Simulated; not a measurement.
# CeSb: parallel and opposed starts, part 2 of 2

Does CeSb prefer parallel or opposed moments?

Plane-wave spin-polarised DFT; first run at PBE with U = 6 eV on Ce f; each input names its own settings.

So far, largest site moment (μB): step 2 (run 1 (ferro +)) 0.993; step 3 (order 2, typed as antiferro q=(0,1/2,1/2) +−) 1.00.

The database entry behind the starting cell differs from later determinations by our own check (about 0.3 % short), so it need not match the best structure at ambient conditions.

In doubt: a part-filled 4f shell, where there is one, can sit in one of many states (steps 4, 5), so energies may not be the lowest and differences between runs may mislead; couplings from runs with rigid moments are approximate, which bears on exchange couplings and what follows from them; derivatives with an open 4f shell can jump between states (in some of the runs), which bears on exchange couplings and what follows from them.

## (4) Order 3, typed as antiferro q=(0,0,1/2) +−

Level of this step: PBE with U = 6 eV on Ce f; plane-wave spin-polarised DFT, collinear, default PAW files, self-consistent single point.

The density is converged from the given moments; the state reached depends on that start.

To compare like with like, the orbital state of the lowest run so far is carried over.

The cell is doubled to 4 atoms to hold this order.

This run holds the same structure in another cell (b 9.050 → 4.525 Å, c 7.837 → 9.050 Å, α 30.0 → 60.0°, β 54.7 → 60.0°).

Input file input.yaml:

```yaml
crystal:
  lattice:
    - [0.0, 3.1995, 3.1995]
    - [3.1995, 0.0, 3.1995]
    - [6.399, 6.399, 0.0]
  atoms:
    - { symbol: Ce, position: [0.0, 0.0, 0.0], spin: 1.0 }
    - { symbol: Ce, position: [0.0, 0.0, 0.5], spin: -1.0 }
    - { symbol: Sb, position: [0.5, 0.5, 0.25] }
    - { symbol: Sb, position: [0.5, 0.5, 0.75] }
magnetization:
  spin_polarized: true
kpoints:
  mp_grid: { grid: [12, 12, 6] }
hamiltonian:
  xc: pbe
  hubbard:
    occupation_matrices:
      a0_more:
        matrix:
          - [0.0077, 0.0, 0.0, 0.0, 0.0, 0.0, 0.0]
          - [0.0, 0.0047, 0.0, 0.0, 0.0, -0.0025, 0.0]
          - [0.0, 0.0, 0.0046, 0.0, 0.0, 0.0, 0.0024]
          - [0.0, 0.0, 0.0, 0.0028, 0.0, 0.0, 0.0]
          - [0.0, 0.0, 0.0, 0.0, 0.998, 0.0, 0.0]
          - [0.0, -0.0025, 0.0, 0.0, 0.0, 0.006, 0.0]
          - [0.0, 0.0, 0.0024, 0.0, 0.0, 0.0, 0.0059]
      a0_less:
        matrix:
          - [0.0061, 0.0, 0.0, 0.0, 0.0, 0.0, 0.0]
          - [0.0, 0.0039, 0.0, 0.0, 0.0, -0.0016, 0.0]
          - [0.0, 0.0, 0.0039, 0.0, 0.0, 0.0, 0.0017]
          - [0.0, 0.0, 0.0, 0.0026, 0.0, 0.0, 0.0]
          - [0.0, 0.0, 0.0, 0.0, 0.002, 0.0, 0.0]
          - [0.0, -0.0016, 0.0, 0.0, 0.0, 0.0047, 0.0]
          - [0.0, 0.0, 0.0017, 0.0, 0.0, 0.0, 0.0048]
    sites:
      - { site: 0, l: f, u_eff: 6.0, starting_ns: [{ spin: up, occupation_matrix: a0_more }, { spin: down, occupation_matrix: a0_less }] }
      - { site: 1, l: f, u_eff: 6.0, starting_ns: [{ spin: up, occupation_matrix: a0_less }, { spin: down, occupation_matrix: a0_more }] }
scf:
  occupations: { method: fermi_dirac, width: 0.1 }
  lower_state_search: "off"
checkpoint:
  write: ground.run
  compress: false
  write_wavefunctions: false
  write_every: 100000
```

On the command line:

```bash
$ dft run input.yaml --threads 2 --pin off --max-ram 5120MiB --backend cpu --events-out ev --progress --plain --runs-dir out
```

Numbers of over 12 decimals in the logs are rounded to 6 here.

The program printed:

```text
[...]
Crystal: 4 atoms, lattice volume = 131.011 Å³
Basis set: ecut = 420 eV, 2503 PW (Γ)
Bands: 34, of which v1, the nominal top of the filled ones, is band 27 counted from 1 (26 counted from 0)
Symmetry: 2 space group operations
k-points: 436 of 864
[...]
Starting moments: Σ|m| = 2 μB on 2 of 4 sites
[...]
k-point 1 ↑: bands = [... 23 lower, 8.7354, 10.3985, 10.5626, 10.5626, 11.7317, 11.7317, 11.8602, 12.6938, ... 15 higher]
  k-point 2 ↑: bands = [... 23 lower, 8.9826, 9.4535, 9.9295, 9.9295, 11.9899, 11.9899, 12.0761, 12.6634, ... 15 higher]
  k-point 435 ↓: bands = [... 23 lower, 8.8542, 8.8596, 9.2804, 9.2827, 11.6450, 11.7885, 13.6747, 13.7238, ... 15 higher]
Occupation matrices written to <dir>
[key lines of the parts left out:]
SCF converged after 13 iterations (11 of them on 34 bands)
Magnetization: 0.0000 μB (27.0000 up, 27.0000 down)
Free energy (F): -26123.464154 eV
Fermi energy:    10.540199 eV
```

Wall time 4.9 min (2 threads of Arm Neoverse N1, shared host); peak memory 3.6 GiB.

Site moment by atom:

| atom | site moment (μB) |
| --- | --- |
| Ce1 | 1.00 |
| Ce2 | -1.00 |
| Sb3 | 0.00 |
| Sb4 | 0.00 |

The run ends antiferromagnetic, with moments up to 1.00 μB, 0.330 meV an atom below the first run in free energy.

## (5) Start 4: ferro +

The same order again, its shells started from the orbital state of the lowest run.

Changes to input.yaml since step 4:

```diff
@@ -4,8 +4,6 @@
     - [3.1995, 0.0, 3.1995]
-    - [6.399, 6.399, 0.0]
+    - [3.1995, 3.1995, 0.0]
   atoms:
     - { symbol: Ce, position: [0.0, 0.0, 0.0], spin: 1.0 }
-    - { symbol: Ce, position: [0.0, 0.0, 0.5], spin: -1.0 }
-    - { symbol: Sb, position: [0.5, 0.5, 0.25] }
-    - { symbol: Sb, position: [0.5, 0.5, 0.75] }
+    - { symbol: Sb, position: [0.5, 0.5, 0.5] }
 magnetization:
@@ -13,3 +11,3 @@
 kpoints:
-  mp_grid: { grid: [12, 12, 6] }
+  mp_grid: { grid: [12, 12, 12] }
 hamiltonian:
@@ -38,3 +36,2 @@
       - { site: 0, l: f, u_eff: 6.0, starting_ns: [{ spin: up, occupation_matrix: a0_more }, { spin: down, occupation_matrix: a0_less }] }
-      - { site: 1, l: f, u_eff: 6.0, starting_ns: [{ spin: up, occupation_matrix: a0_less }, { spin: down, occupation_matrix: a0_more }] }
 scf:
```

The program printed:

```text
[...]
Crystal: 2 atoms, lattice volume = 65.505 Å³
Basis set: ecut = 420 eV, 1243 PW (Γ)
Bands: 18, of which v1, the nominal top of the filled ones, is band 14 counted from 1 (13 counted from 0)
Symmetry: 8 space group operations
k-points: 280 of 1728
[...]
Starting moments: Σ|m| = 1 μB on 1 of 2 sites
[...]
k-point 1 ↑: bands = [... 10 lower, 7.3705, 10.3670, 10.5455, 10.5455, 11.6470, 11.6470, 11.7830, 12.6672, ... 6 higher]
  k-point 2 ↑: bands = [... 10 lower, 7.3882, 9.4267, 9.9203, 9.9203, 11.9093, 11.9093, 12.0141, 13.2963, ... 6 higher]
  k-point 279 ↓: bands = [... 10 lower, 8.7415, 10.1288, 10.2497, 10.2497, 13.1906, 14.2743, 14.3467, 14.3467, ... 6 higher]
Occupation matrices written to <dir>
[key lines of the parts left out:]
SCF converged after 13 iterations (11 of them on 18 bands)
Magnetization: 1.0132 μB (14.0066 up, 12.9934 down)
Free energy (F): -13061.731418 eV
Fermi energy:    10.538875 eV
```

Wall time 86 s (2 threads); peak memory 1 GiB.

The run ends ferromagnetic, with moments up to 0.993 μB.

It ends on the same state as the earlier run of this order.

## (6) The states side by side

Lowest of the starts tried; no proof of the ground state. Ranking, by row:

| typed order | final state | order kept | energy over the lowest (meV an atom) | energy (meV a magnetic atom) | largest moment (μB) | net moment (μB a cell) | atoms |
| --- | --- | --- | --- | --- | --- | --- | --- |
| antiferro q=(0,1/2,1/2) +- | antiferromagnetic | yes | 0 | 0 | 1.002 | 0 | 4 |
| antiferro q=(0,0,1/2) +- | antiferromagnetic | yes | 0.166 | 0.331 | 1.002 | 0 | 4 |
| ferro + | ferromagnetic | yes | 0.495 | 0.991 | 0.993 | 1.013 | 2 |

## (7) Do the couplings give these energies?

Couplings from a run on the lowest state (rigid moments), the nearest shells, then any above a tenth of the largest J:

| pair | distance (Å) | mean J (meV) | range within the shell (meV) |
| --- | --- | --- | --- |
| Ce–Ce | 4.52 | -0.0522 | 0.0072 |
| Ce–Ce | 6.40 | 0.00180 | 0 |
| Ce–Ce | 7.84 | -0.00267 | 0 |
| Ce–Ce | 9.05 | -0.00155 | 0 |
| Ce–Ce | 10.12 | -4.8e-4 | 0 |

With E = −Σ J e·e over ordered pairs, summed pair by pair out to 11.08 Å, the orders cost (meV a magnetic atom):

| typed order | self-consistent | from the couplings |
| --- | --- | --- |
| antiferro q=(0,1/2,1/2) +- | 0.0 | 0.0 |
| antiferro q=(0,0,1/2) +- | 0.3 | 0.3 |
| ferro + | 1.0 | 1.0 |

## (8) What came out

| Property | Result |
| --- | --- |
| lowest state found | antiferromagnetic (typed antiferro q=(0,1/2,1/2) +−) |
| largest site moment in that state | 1.00 μB |
| net moment a cell in that state | 0 μB |
| next state | antiferromagnetic, 0.331 meV a magnetic atom higher |

In words: Of the runs that finished, the antiferromagnetic state from the start «antiferro q=(0,1/2,1/2) +−» lies lowest, with moments up to 1.00 μB, 0.33 meV a magnetic atom below the next, another antiferromagnetic state. The two lowest states lie so close that the mesh, the functional or spin–orbit coupling could swap them. The moments on Ce change by no more than 1 % between the orders, so they keep their size. The couplings rank the orders as the self-consistent runs do; the largest miss is 0.0209 meV, on an order at 0.331 meV.

What this leaves open: Only free energies at a smearing of 0.1 eV are compared; with states at the Fermi level the differences shift at zero width. Only 3 distinct collinear end states were compared; further patterns, canted and longer-period orders are not in the ranking. The cell is a database entry; whether it is the phase that this substance takes at low temperature was not checked, so the results belong to this structure alone. The program's own search for lower states was off in the run that this rests on. Compounds of Ce, Sm and Yb can be of mixed valence; a U then imposes a local moment that the real crystal need not have. Open f shells have many stationary orbital fillings and no spin–orbit coupling acts here, so the state need not be the lowest and spin-only moments miss the orbital part.

[Logs and program files are shortened in this print: banners, set-up blocks, solver, clock and traceback lines can be left out without a mark of their own.]

[Logs are printed without paths, hosts, clocks, repeated set-up lines and the standing remarks that a program may print on its own settings, such as how far it seeks lower states.]

[Hosts, paths, dates, database ids (printed as entryN), source tags and the programs' standing remarks are cut or masked in the printed files.]

[Where a cell is said to come from a database of computed structures, the database is the Materials Project.]
